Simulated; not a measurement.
# Bands by layer and vacuum level of monolayer SnF4, part 2 of 3

Aim: the bands that angle-resolved photoemission would see on monolayer SnF4, and the vacuum level.

DFT, r2SCAN, plane-wave PAW, default files, scalar-relativistic (the session's first sound run).

So far, gap on the k-mesh (eV): step 2 (the crystal that the slab is cut from) 2.95.

**4. Bands by layer**

The main run: bands along the zone's path, the projected DOS and the planar potential.

The input, input.yaml:

```yaml
crystal:
  lattice:
    - [4.8787672587, -0.0034736965, 0.0]
    - [0.0036779109, 4.8752673506, 0.0]
    - [0.0, 0.0, 17.4220801002]
  atoms:
    - { symbol: F, position: [0.3062635513, 0.6343313003, 0.5634568559] }
    - { symbol: F, position: [0.1813336647, 0.1343235658, 0.563455646] }
    - { symbol: F, position: [0.8062712699, 0.7583409297, 0.5634662061] }
    - { symbol: F, position: [0.6813490648, 0.2583468861, 0.5634587995] }
    - { symbol: Sn, position: [0.4938162264, 0.9463648392, 0.5002022848] }
    - { symbol: Sn, position: [0.9938199144, 0.4463700124, 0.5002013076] }
    - { symbol: F, position: [0.1813486047, 0.7583868958, 0.4369453325] }
    - { symbol: F, position: [0.3063087904, 0.2583910385, 0.4369458584] }
    - { symbol: F, position: [0.6813442172, 0.6344106004, 0.43693533] }
    - { symbol: F, position: [0.8062946912, 0.1344058948, 0.4369426712] }
kpoints:
  mp_grid: { grid: [6, 6, 1] }
scf:
  occupations: { method: fermi_dirac, width: 0.02 }
  n_extra_bands: 10
hamiltonian:
  xc: r2scan
  pseudopotentials: { kind: paw }
output:
  forces: true
  write_potential: true
  volumetric_format: []
  efg: { contact_densities: true }
  dos:
    projected: true
    de: 0.05
    e_range: [-30, 12]
    method: { smearing: { sigma: 0.12, scheme: gaussian } }
  eigenstates:
    kpoints:
      - [0.5, 0.5, 0.0]
      - [0.475, 0.475, 0.0]
      - [0.45, 0.45, 0.0]
      - [0.425, 0.425, 0.0]
      - [0.4, 0.4, 0.0]
      - [0.375, 0.375, 0.0]
      # [... 40 more points ...]
      - [0.5, 0.42857143, 0.0]
      - [0.5, 0.46428571, 0.0]
    e_range: [-8.0, 6.0]
    unfold:
      supercell_matrix: [[1, 0, 0], [0, 1, 0], [0, 0, 1]]
      layers:
        axis: 3
        edges: [0.207347, 0.408243, 0.465762, 0.53464, 0.592165, 0.79306]
```

Launch:

```sh
> dft run input.yaml --threads 4 --pin off --max-ram 8192MiB --backend cpu --events-out ev --progress --plain --runs-dir out
```

Run time: 69 s. Hardware: 4 threads of Arm Neoverse V2, shared host; peak memory 1.9 GiB; 4.5 min of CPU time.

Numbers from this step:

```yaml
free_energy: -18557.6157 eV
fermi_energy: -4.386 eV
share_of_occupied_states_in_no_projected_shell: 0.0038 of the occupied states in the window
upper_vacuum_level_less_the_lowest_empty_level_kohn_sham_affinity: 5.989 eV
```

A(k,E), total over k along the path and E. Zero: valence-band maximum.

Values in eV⁻¹, 12 rows by 16 columns, each cell a mean:
```
0.4 0.6 0.9 0.6 0.1 0.1 0.1 0.1 0.1 0.4 1.0 1.3 1.2 0.8 0.5 0.4
0.1 0.1 0.1 0.4 0.8 0.7 0.4 0.6 0.8 0.6 0.1 0.1 0.1 0.1 0.1 0.1
0.1 0.1 0.1 0.1 0.1 0.3 0.5 0.4 0.1 0.1 0.1 0.1 0.1 0.1 0.1 0.1
0.1 0.1 0.1 0.1 0.1 0.1 0.1 0.1 0.1 0.1 0.1 0.1 0.1 0.1 0.1 0.1
0.1 0.1 0.1 0.1 0.1 0.1 0.1 0.1 0.1 0.1 0.1 0.1 0.1 0.1 0.1 0.1
0.3 0.3 0.3 0.3 0.4 0.4 0.4 0.4 0.4 0.3 0.3 0.3 0.3 0.3 0.3 0.3
4.0 4.3 4.6 4.9 5.3 5.4 5.4 5.4 5.3 5.0 4.8 4.7 4.7 4.6 4.3 4.0
5.7 5.6 5.9 6.5 6.4 6.4 6.4 6.4 6.4 6.3 6.0 6.0 5.9 5.6 5.5 5.7
5.2 5.1 4.5 3.4 2.7 2.4 2.3 2.3 2.6 3.5 4.1 4.2 4.4 4.8 5.1 5.2
4.8 4.3 3.9 3.7 3.6 3.6 3.5 3.5 3.5 3.4 3.3 3.2 3.4 3.7 4.3 4.8
1.2 1.6 2.0 2.3 2.6 3.0 3.2 3.1 2.8 2.5 2.5 2.5 2.4 2.2 1.7 1.2
1.3 1.0 1.0 1.0 1.1 1.1 0.9 1.0 1.1 1.1 0.7 0.2 0.3 0.6 1.0 1.3
```
Columns: k along the path (Å⁻¹) from 0 to 2.20; rows upwards: E (eV) from -5.43 to 6.50.

A(k,E), top over k along the path and E. Zero: valence-band maximum.

Ten even steps from '_' (0.002 eV⁻¹) to '@' (0.405 eV⁻¹), each cell a mean:
```
________________________________________........____________
____________________________________..______________________
______________....______________....________________________
__________________..............____________________________
____________________________________________________________
____________________________________________________________
____________________________________________________________
____________________________________________________________
____________________________________________________________
____________________________________________________________
____________________________________________________________
....................::::::::::..............................
@@@@@@@@@@@@@@@@%%%%%%########%%%%%%%%%%%%%%%%%%%%%%%%@@@@@@
######**######%%%%@@@@@@@@@@@@@@%%%%%%############****######
====++++****++++====----------====++++**************++++====
####**++==--------------------------------------==++****####
....::::::::::::::..............::::::----==------::::::....
============--------==========----------::::::::----========
--================--------------==========================--
__________............::::::......................__________
______________....::::::::::::::..__________________________
......____..________________________..________________......
```
Columns: k along the path (Å⁻¹) from 0 to 2.20; rows upwards: E (eV) from -5.43 to 6.50.

A(k,E), middle over k along the path and E. Zero: valence-band maximum.

Ten even steps from '0' (0.01 eV⁻¹) to '9' (0.82 eV⁻¹), each cell a mean:
```
223542000000000000037988653222
000014410000000001431000000000
000000134200000243100000000000
000000001344444310000000000000
000000000001110000000000000000
000000000000000000000000000000
000000000000000000000000000000
000000000000000000000000000000
000000000000000000000000000000
000000000000000000000000000000
000000000000000000000000000000
001111111122222211111111111100
777888888877777888777777777777
666666678999999987766666556666
555677654433334456667777766555
999765444444444444455455678999
333333433222122233456766543333
999888877788888777654445678899
888888888887778899999999999988
111122233344544333333332211111
000001234555555542100000000000
665444321000000013321000123566
```
Columns: k along the path (Å⁻¹) from 0 to 2.20; rows upwards: E (eV) from -5.43 to 6.50.

Peaks of A(k,E) at the labelled points: for each region the eleven nearest the zero at most, each over 6 % of that point's highest, and the highest may be left out; weight and spread sum the levels within three half widths or 0.3 eV, so near peaks share levels. Peaks of the spectral function, the first 40 of 70 rows:

```tsv
point	weight on	E (eV)	A (1/eV)	weight near the peak	rms spread of levels (eV)
M	total	-3.25	12.24	6	0.037
M	total	-2.01	8.749	6	0.213
M	total	-1.57	6.33	6	0.294
M	total	-1.25	6.114	4	0.159
M	total	-0.39	12.79	8	0.144
M	top	-3.27	0.45	0.221	0.039
M	top	-1.99	0.443	0.249	0.164
M	top	-1.57	0.191	0.268	0.321
M	top	-1.25	0.246	0.123	0.151
M	top	-0.43	0.608	0.404	0.143
M	middle	-3.27	1.908	0.935	0.036
M	middle	-1.99	1.195	0.705	0.178
M	middle	-1.57	0.523	0.602	0.289
M	middle	-1.25	0.429	0.256	0.159
M	middle	-0.69	0.795	0.713	0.15
M	middle	-0.43	1.031	0.713	0.15
Γ	total	-4.43	4.426	2	0.034
Γ	total	-3.81	5.011	2	0.003
Γ	total	-3.23	7.023	4	0.175
Γ	total	-2.85	3.293	4	0.175
Γ	total	-1.87	4.831	2	0.001
Γ	total	-0.59	10.97	8	0.209
Γ	total	-0.03	9.751	5	0.113
Γ	total	4.51	2.158	1	0
Γ	top	-4.45	0.215	0.1	0.031
Γ	top	-3.81	0.126	0.043	0.003
Γ	top	-3.25	0.302	0.168	0.167
Γ	top	-2.87	0.126	0.168	0.167
Γ	top	-1.87	0.224	0.092	0.001
Γ	top	-1.03	0.413	0.226	0.152
Γ	top	-0.57	0.601	0.402	0.211
Γ	top	-0.03	0.253	0.112	0.107
Γ	top	4.51	0.117	0.054	0
Γ	middle	-4.47	0.862	0.392	0.027
Γ	middle	-3.81	0.732	0.282	0.003
Γ	middle	-3.25	1.279	0.673	0.149
Γ	middle	-1.87	0.532	0.218	0.001
Γ	middle	-1.03	0.735	0.472	0.18
Γ	middle	-0.57	1.168	0.759	0.195
Γ	middle	-0.03	0.555	0.251	0.108
```

The DOS has structure finer than the step of the table below, so its rows give means over 2 eV, whole bins alone (the curve runs from -24.7 to 12.1 eV). Peaks (eV: height): total -22.0: 25.8, -19.5: 32.5, -1.3: 15.1, -0.3: 24.5; F 2p -3.3: 11.9, -2.2: 11.1, -1.3: 14.9, -0.3: 24.2; Sn 5p -22.0: 1.98, -3.3: 1.15, 10.4: 1.59, 11.2: 2.22; Sn 5s 5.7: 1.19, 6.5: 1.70, 7.1: 1.89, 7.6: 0.892; F 2s -22.0: 20.0, -18.5: 3.29.

Table of DOS by E, zero at the valence-band maximum; means over each step; values in states/eV/cell:

```tsv
E (eV)	total	F 2p	Sn 5p	Sn 5s	F 2s	Sn 4d
-22	7.99	0.0597	0.480	0.141	6.24	1.06
-20	5.94	0.0502	0.0142	0.00331	0.174	5.69
-18	4.06	0.0206	0.0153	0.00539	0.862	3.16
-16	0	0	0	0	0	0
-14	0	0	0	0	0	0
-12	0	0	0	0	0	0
-10	0	0	0	0	0	0
-8	0.0262	0.0165	6.5e-6	0.00951	6.4e-5	0
-6	1.71	1.11	0.0100	0.511	0.0681	0.00147
-4	5.27	4.53	0.491	0.0574	0.132	0.0146
-2	8.05	7.78	0.111	0.00717	0.0311	0.0520
0	8.95	8.86	0.0129	0.00740	0.0129	0.0160
2	0	0	0	0	0	0
4	0.154	0.0418	0.00216	0.0928	0.0141	7.1e-5
6	1.23	0.409	0.0276	0.711	0.0654	2.5e-4
8	0.613	0.221	0.00760	0.366	0.0116	3.4e-5
10	0.960	0.0393	0.525	3.6e-4	0.0666	2.3e-4
```

Simulated valence spectra by photon energy, shown to 13 eV, since a deeper line would dwarf them at some energies; the 100 % can be that line's tail at the edge; this run's widths, added to any smearing of the DOS itself: Gaussian 0.2 eV, Lorentzian 0.05 eV plus 0.05 an eV of depth. The intensity by binding energy, zero at the valence-band maximum; values in % of the maximum within 13 eV:

```tsv
binding energy (eV)	21.2 eV	60 eV	150 eV	1486.7 eV	8047.8 eV
-1	0.794	0.864	0.825	2.53	1.57
0	51.9	51.9	51.9	52.0	13.3
1	47.0	47.0	46.9	51.3	16.4
2	32.8	33.1	32.7	43.4	17.6
3	31.7	31.0	31.3	53.9	43.4
4	15.4	14.7	14.9	30.0	32.3
5	5.59	5.84	6.21	26.3	65.0
6	4.63	4.93	5.22	26.0	75.0
7	1.92	2.14	2.14	13.1	34.8
8	0.313	0.544	0.421	6.05	6.31
9	0.166	0.441	0.280	6.42	4.95
10	0.110	0.446	0.242	7.52	5.15
11	0.0797	0.500	0.237	9.21	5.94
12	-	0.603	0.255	11.7	7.29
```

Maxima picked by a test of local sharpness, so broad peaks and shoulders can be missing; peaks within 0.45 eV of a curve's cut are left out. Valence peaks, by row:

```tsv
photon energy (eV)	binding energy (eV)	height (% of the maximum within 13 eV)	main shell	its share (%)
21.2	5.228	6.905	F 2p	98.7
21.2	3.328	43.06	F 2p	95.36
21.2	2.128	35.5	F 2p	99.16
21.2	1.278	56.46	F 2p	99.71
21.2	0.2778	100	F 2p	99.92
60	21.93	21.25	Sn 4d	51.34
60	19.23	68.41	Sn 4d	96.91
60	5.278	7.253	F 2p	93.62
60	3.328	41.84	F 2p	97.8
60	2.128	35.67	F 2p	98.35
60	1.278	56.7	F 2p	98.94
60	0.2778	100	F 2p	99.56
150	21.98	33.2	F 2s	97.95
150	18.78	9.289	F 2s	80.15
150	5.278	7.809	F 2p	87.1
150	3.328	42.81	F 2p	95.72
150	2.128	35.44	F 2p	99.14
150	1.278	56.43	F 2p	99.57
150	0.2778	100	F 2p	99.71
1487	21.93	636.1	F 2s	65.62
1487	19.23	1338	Sn 4d	94.39
1487	5.578	35.34	Sn 5s	50.9
1487	5.328	35.5	Sn 5s	47.96
1487	3.328	80.61	F 2p	45.05
1487	2.128	46.64	F 2p	66.74
1487	1.278	64.36	F 2p	77.36
1487	0.2778	100	F 2p	88.35
8048	21.98	576.8	F 2s	77.31
8048	19.23	682.3	Sn 4d	87.9
8048	6.278	71.47	Sn 5s	90.91
8048	5.628	100	Sn 5s	88.09
8048	3.378	72.23	Sn 5p	50.19
8048	2.178	20.72	Sn 5p	27.49
8048	1.328	21.55	F 2p	36.62
8048	0.2778	27.11	F 2p	52.78
```

From the valence-band maximum. Table of planar mean, electrostatic potential by z:

```tsv
z (Å)	planar mean, electrostatic potential (eV)
0.0	10.5
0.5	10.5
1.0	10.5
1.5	10.5
2.0	10.5
2.5	10.5
3.0	10.5
3.5	10.5
4.0	10.5
4.5	10.5
5.0	10.5
5.5	10.5
6.0	10.5
6.5	10.2
7.0	7.27
7.5	-2.62
8.0	-4.31
8.5	1.47
9.0	1.06
9.5	-4.82
10.0	-1.53
10.5	8.47
11.0	10.3
11.5	10.5
12.0	10.5
12.5	10.5
13.0	10.5
13.5	10.5
14.0	10.5
14.5	10.5
15.0	10.5
15.5	10.5
16.0	10.5
16.5	10.5
17.0	10.5
```

The intensity has structure finer than the step of the table below, so its rows give means over 1 eV, whole bins alone (the curve runs from -24.7 to 1.45 eV). Peaks (eV: height): F K -3.3: 44.2, -0.4: 99.7; F K, E along x -0.3: 94.5; F K, E along y -0.3: 94.3; F K, E along z -3.4: 51.4, -0.6: 140.

Shapes are the site's partial DOS without matrix elements, which overweights lines from ligand s bands. The intensity by emission energy less the core level's binding energy, zero at the valence-band maximum; means over each step; values in % of the unpolarised maximum:

```tsv
emission energy less the core level's binding energy (eV)	F K	F K, E along x	F K, E along y	F K, E along z
-24	0.0786	0.0569	0.0572	0.122
-23	0.187	0.110	0.111	0.338
-22	0.309	0.183	0.185	0.558
-21	0.206	0.165	0.166	0.286
-20	0.273	0.319	0.320	0.180
-19	0.379	0.468	0.469	0.199
-18	0.187	0.215	0.216	0.129
-17	0.103	0.112	0.112	0.0856
-16	0.0912	0.0964	0.0965	0.0808
-15	0.0955	0.100	0.100	0.0863
-14	0.107	0.113	0.113	0.0973
-13	0.127	0.133	0.133	0.114
-12	0.155	0.164	0.164	0.137
-11	0.197	0.211	0.211	0.170
-10	0.266	0.288	0.288	0.221
-9	0.392	0.437	0.437	0.302
-8	0.746	0.891	0.893	0.454
-7	2.86	3.83	3.84	0.927
-6	6.62	8.35	8.37	3.14
-5	8.76	9.58	9.58	7.12
-4	23.6	24.5	24.5	21.9
-3	38.1	38.4	38.4	37.5
-2	44.4	47.0	47.1	39.2
-1	71.7	60.6	60.6	94.0
0	60.4	61.9	61.7	57.7
```

Window up to 12.1 eV. Shell moments, by row:

```tsv
element	shell	occupied states an atom	centre of occupied part (eV)	rms width of occupied part (eV)	centre up to the window's top (eV)	rms width up to the window's top (eV)
F	2s	1.881	-20.94	3.353	-19.94	6.351
F	2p	5.606	-1.911	2.106	-1.549	2.794
Sn	5s	0.7438	-9.041	6.756	0.5119	8.697
Sn	5p	1.134	-11.66	9.229	2.001	12.64
Sn	4d	9.996	-19.26	1.853	-19.26	1.875
```

The spectra weight each projected shell by its atomic cross section (Dirac–Hartree–Slater) and angular factor, for linear light with the analyser at 30° from the polarisation. Broadening, on top of any smearing of the DOS itself: a Gaussian of 0.2 eV and a Lorentzian of 0.05 eV plus 0.05 times the binding energy (full widths), Fermi edge at 20 K. Each atom is damped by exp[−depth/(λ cos θ)], θ = 75° from the normal, λ from the universal curve. Curves are cut 10 eV under the photon energy, above any shell that the free atom's threshold puts out of reach, or at the lower edge of the window: 11.2 eV at 21.2 eV, 24.7 eV at 60 eV, 24.7 eV at 150 eV, 24.7 eV at 1486.7 eV and 24.7 eV at 8047.8 eV. Dipole terms alone, which is rough above 3 keV; no background, satellites or final-state effects.

Share of each shell in the spectrum's area (%), by photon energy:

```tsv
shell	21.2 eV	60 eV	150 eV	1486.7 eV	8047.8 eV
F 2s	0.0	6.7	28.7	25.0	39.5
F 2p	98.6	52.7	69.5	4.2	1.0
Sn 5s	0.0	0.1	0.3	1.1	7.7
Sn 5p	1.4	0.0	0.1	0.9	3.2
Sn 4d	0.0	40.5	1.5	68.9	48.5
```

Regions along c: top from 10.3 to 13.8 Å, middle from 8.1 to 9.3 Å.

States with weight above 0.08 nearest the zero at M of the zone, within the window kept, -5.7 to 6.6 eV (levels that the program groups as degenerate share a row):

```tsv
E (eV)	weight, total	weight, top	weight, middle
-1.24	1.00	0.04	0.06
-1.24	1.00	0.04	0.06
-0.71	1.00	0.06	0.12
-0.71	1.00	0.06	0.12
-0.45	1.00	0.08	0.12
-0.45	1.00	0.08	0.12
-0.36	1.00	0.04	0.06
-0.36	1.00	0.04	0.06
-0.35	1.00	0.02	0.05
-0.35	1.00	0.02	0.05
```

States with weight above 0.08 nearest the zero at Γ of the zone, within the window kept, -5.7 to 6.6 eV (levels that the program groups as degenerate share a row):

```tsv
E (eV)	weight, total	weight, top	weight, middle
-0.77	1.00	0.02	0.06
-0.62	1.00	0.02	0.08
-0.56	1.00	0.08	0.14
-0.56	1.00	0.07	0.13
-0.56	1.00	0.07	0.13
-0.30	1.00	0.02	0.04
-0.03	1.00	0.03	0.05
-0.03	1.00	0.03	0.05
0.00	1.00	0.02	0.05
0.00	1.00	0.02	0.05
```

States with weight above 0.08 nearest the zero at X of the zone, within the window kept, -5.7 to 6.6 eV (levels that the program groups as degenerate share a row):

```tsv
E (eV)	weight, total	weight, top	weight, middle
-1.26	1.00	0.05	0.10
-1.25	1.00	0.05	0.10
-0.67	1.00	0.07	0.11
-0.67	1.00	0.07	0.11
-0.44	1.00	0.08	0.13
-0.44	1.00	0.08	0.13
-0.15	1.00	0.02	0.05
-0.15	1.00	0.02	0.05
-0.07	1.00	0.02	0.05
-0.07	1.00	0.02	0.05
```

The largest force component on a free atom is 0.007 eV/Å, so the atoms are at rest for these settings too.

**5. With spin–orbit coupling**

This step: DFT, r2SCAN, plane-wave PAW, default files, with spin-orbit coupling.

Spin–orbit coupling splits and shifts levels of heavy atoms, so the bands are solved again with spinors.

The input, input.yaml:

```yaml
crystal:
  lattice:
    - [4.8787672587, -0.0034736965, 0.0]
    - [0.0036779109, 4.8752673506, 0.0]
    - [0.0, 0.0, 17.4220801002]
  atoms:
    - { symbol: F, position: [0.3062635513, 0.6343313003, 0.5634568559] }
    - { symbol: F, position: [0.1813336647, 0.1343235658, 0.563455646] }
    - { symbol: F, position: [0.8062712699, 0.7583409297, 0.5634662061] }
    - { symbol: F, position: [0.6813490648, 0.2583468861, 0.5634587995] }
    - { symbol: Sn, position: [0.4938162264, 0.9463648392, 0.5002022848] }
    - { symbol: Sn, position: [0.9938199144, 0.4463700124, 0.5002013076] }
    - { symbol: F, position: [0.1813486047, 0.7583868958, 0.4369453325] }
    - { symbol: F, position: [0.3063087904, 0.2583910385, 0.4369458584] }
    - { symbol: F, position: [0.6813442172, 0.6344106004, 0.43693533] }
    - { symbol: F, position: [0.8062946912, 0.1344058948, 0.4369426712] }
kpoints:
  mp_grid: { grid: [6, 6, 1] }
  band_path:
    path: [[0.5, 0.5, 0.0], [0.0, 0.0, 0.0], [0.5, 0.0, 0.0], [0.5, 0.5, 0.0]]
    npoints: 20
scf:
  occupations: { method: fermi_dirac, width: 0.02 }
  n_extra_bands: 20
hamiltonian:
  xc: r2scan
  pseudopotentials: { kind: paw_fr }
output:
  forces: true
  write_potential: true
  volumetric_format: []
  fatbands: true
magnetization:
  noncollinear: true
  spin_orbit: true
```

The job ended after 8.7 min (4 threads; peak memory 5 GiB).

This step gave:

| Property | Result |
| --- | --- |
| free energy | -18536.8090 eV |
| Fermi energy | -4.381 eV |
| gap on the k-mesh | 4.496 eV |
| gap on the path | 4.496 eV |
| least direct gap on the path | 4.496 eV |
| valence top on path | 0 eV |
| ionisation potential, upper face | 10.48 eV |
| upper vacuum level less the lowest empty level (Kohn–Sham affinity) | 5.983 eV |
| ionisation potential, lower face | 10.48 eV |

The electronic bands at the labelled points (eV, zero at the valence-band maximum; v1 is the highest filled band, c1 the lowest empty one):

```tsv
point	v4	v3	v2	v1
M	-0.37	-0.37	-0.37	-0.37
halfway	-0.19	-0.19	-0.15	-0.15
Γ	-0.03	-0.03	0.00	0.00
halfway	-0.05	-0.05	-0.05	-0.05
X	-0.09	-0.09	-0.09	-0.09
halfway	-0.23	-0.23	-0.23	-0.23
M	-0.37	-0.37	-0.37	-0.37
```

The two runs compared:

```tsv
quantity	this run	base run	difference
ionisation potential, upper face (eV)	10.479	10.497	-0.0175
upper vacuum level less the lowest empty level (Kohn–Sham affinity) (eV)	5.9833	5.9885	-0.00520
gap on the k-mesh (eV)	4.4962	4.5085	-0.0123
```

(Continued in part 3 of 3.)

[Logs are printed without paths, hosts, clocks, repeated set-up lines and the standing remarks that a program may print on its own settings, such as how far it seeks lower states.]

[Hosts, paths, dates, database ids (printed as entryN), source tags and the programs' standing remarks are cut or masked in the printed files.]

[Maps of the electrostatic potential energy from the program leave out the sawtooth potential of an applied field or a dipole correction, so their vacuum need not be flat; work functions include it.]
